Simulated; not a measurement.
```cif
data_wc
_symmetry_space_group_name_H-M 'Fm-3m'
_symmetry_Int_Tables_number 225
_cell_length_a 4.3453
_cell_length_b 4.3453
_cell_length_c 4.3453
_cell_angle_alpha 90.000
_cell_angle_beta 90.000
_cell_angle_gamma 90.000
_cell_volume 82.04
loop_
_atom_site_label
_atom_site_type_symbol
_atom_site_symmetry_multiplicity
_atom_site_Wyckoff_symbol
_atom_site_fract_x
_atom_site_fract_y
_atom_site_fract_z
_atom_site_occupancy
W1 W 4 a 0.00000 0.00000 0.00000 1
C1 C 4 b 0.50000 0.00000 0.00000 1
_calc_subject 'WC (Fm-3m): from the cell to its phonons'
_calc_method 'DFT PBEsol, scalar-relativistic, plane waves, PAW'
_calc_program 'unnamed code'
_calc_settings_of_one_run 'cutoff 420 eV, 16×16×16 k-mesh, 4×4×4 q-mesh, Methfessel-Paxton occupations, smearing width 0.15 eV'
_calc_cost '5 runs, 4.2 min in all on 4 threads of Arm Neoverse V2, shared host (the runs of this entry)'
_calc_notes 'The program’s warnings: vibrations at or below zero. With no gap, or one that is small against the smearing, the frequencies hang on the k mesh and the smearing, most of all near Kohn anomalies. Spin-orbit coupling is left out, which can matter for the heavy elements here. These are harmonic frequencies at zero temperature: anharmonic shifts, linewidths and thermal expansion are left out.'
_calc_space_group_after_relaxation_within_0p01_a 'Fm-3m'
_calc_volume_per_atom '10.3 Å³'
_calc_electronic_character 'no gap on this mesh'
_calc_highest_optical_mode_at_the_zone_centre_no_lo_to_term '413 cm⁻¹'
_calc_lowest_optical_zone_centre_mode '413 cm⁻¹'
_calc_lowest_mode_on_the_q_mesh_acoustic_modes_at_gamma_apart '-154 cm⁻¹'
_calc_highest_frequency_on_the_path_or_at_a_solved_wavevector '690 cm⁻¹'
_calc_imaginary_modes_on_the_4x4x4_q_mesh 'yes'
```

[Logs are printed without paths, hosts, clocks, repeated set-up lines and the standing remarks that a program may print on its own settings, such as how far it seeks lower states.]

[Hosts, paths, dates, database ids (printed as entryN), source tags and the programs' standing remarks are cut or masked in the printed files.]
